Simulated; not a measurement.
## ZrVF6: unfolded bands

Symmetry: Fm-3m, No. 225, cubic system. Conventional cell: a = 8.121 Å, b = 8.121 Å, c = 8.121 Å, α = 90.00°, β = 90.00°, γ = 90.00°. Zr has 6 F at 2.00 Å nearest. Nearest to V lie 6 F at 2.06 Å. F has 1 Zr at 2.00 Å and 1 V at 2.06 Å nearest. Farther neighbours and most contacts between anions are not listed.

```
method                                                                                                  : DFT, LDA+U, plane-wave PAW, default files, scalar-relativistic
program                                                                                                 : unnamed code
settings                                                                                                : cutoff 420 eV, 6×6×6 k-mesh, Fermi-Dirac occupations, smearing width 0.02 eV, collinear spin, photon energies (21.2, 150, 1486.7, 2984.3, 5414.7) eV, gaussian fwhm 0.45 eV, lorentzian fwhm at zero 0.05 eV, lorentzian slope 0.08 eV per eV, sample temperature 300 K, light linear, emission gaussian fwhm 0.5 eV, DOS k mesh 8×8×8, DOS method tetrahedron, spectral half width 0.2 eV, supercell matrix ([0, 1, 1], [1, 0, 1], [1, 1, 0]), primitive lattice ([4.0605, 0.0, 0.0], [0.0, 4.0605, 0.0], [0.0, 0.0, 4.0605]) Å, paw, starting moments 0 2 0 0 0 0 0 0 μB
cost                                                                                                    : 1 run, 12 s in all on 4 threads of Intel Xeon Platinum 8559C (Emerald Rapids), shared host (the runs of this entry)
notes                                                                                                   : The run is spin-polarised, with a total moment of 3.00 μB a cell (absolute 3.08). The metal moments are parallel here, while many such compounds order antiferromagnetically, which changes gaps and band edges. Semilocal Kohn–Sham gaps are too small.
least gap of the main run, on its meshes and path                                                       : 2.77 eV
valence top among the solved points                                                                     : 0.00 eV, weight 0.50 at (0.00, 0.00, 0.50) of the small cell's zone
conduction bottom among the solved points                                                               : 2.77 eV, weight 0.73 at (0.00, 0.00, 0.00) of the small cell's zone
weight of the stored levels near the edges (6 eV each way at most) held by levels of under half a state : 10 %, in 8.0 levels a point
strongest listed peak within 13 eV of the zero, at 1486.7 eV                                            : 6.0 eV binding, mostly F 2p
strongest listed peak within 13 eV of the zero, at 21.2 eV                                              : 4.9 eV binding, mostly F 2p
Zr 4d centre of the filled part                                                                         : -9.66 eV (2.0 states an atom)
```

In ZrVF6, 68 % of the unfolded weight of the stored levels near the edges (6 eV each way at most) lies in levels of weight 0.8 or more, which follow one band of the small cell, and 10 % in levels under 0.5 (counting the strongest levels, 40 or so a point); close or degenerate levels can share a band's weight without a visible splitting, and the cell has a gap of 2.77 eV. At 21.2 eV the valence spectrum has its highest listed peaks within 10.8 eV at 0.1 eV (V 3d), 4.9 eV (F 2p) and 5.9 eV (F 2p).

[Logs are printed without paths, hosts, clocks, repeated set-up lines and the standing remarks that a program may print on its own settings, such as how far it seeks lower states.]

[Hosts, paths, dates, database ids (printed as entryN), source tags and the programs' standing remarks are cut or masked in the printed files.]

[Maps of the electrostatic potential energy from the program leave out the sawtooth potential of an applied field or a dipole correction, so their vacuum need not be flat; work functions include it.]
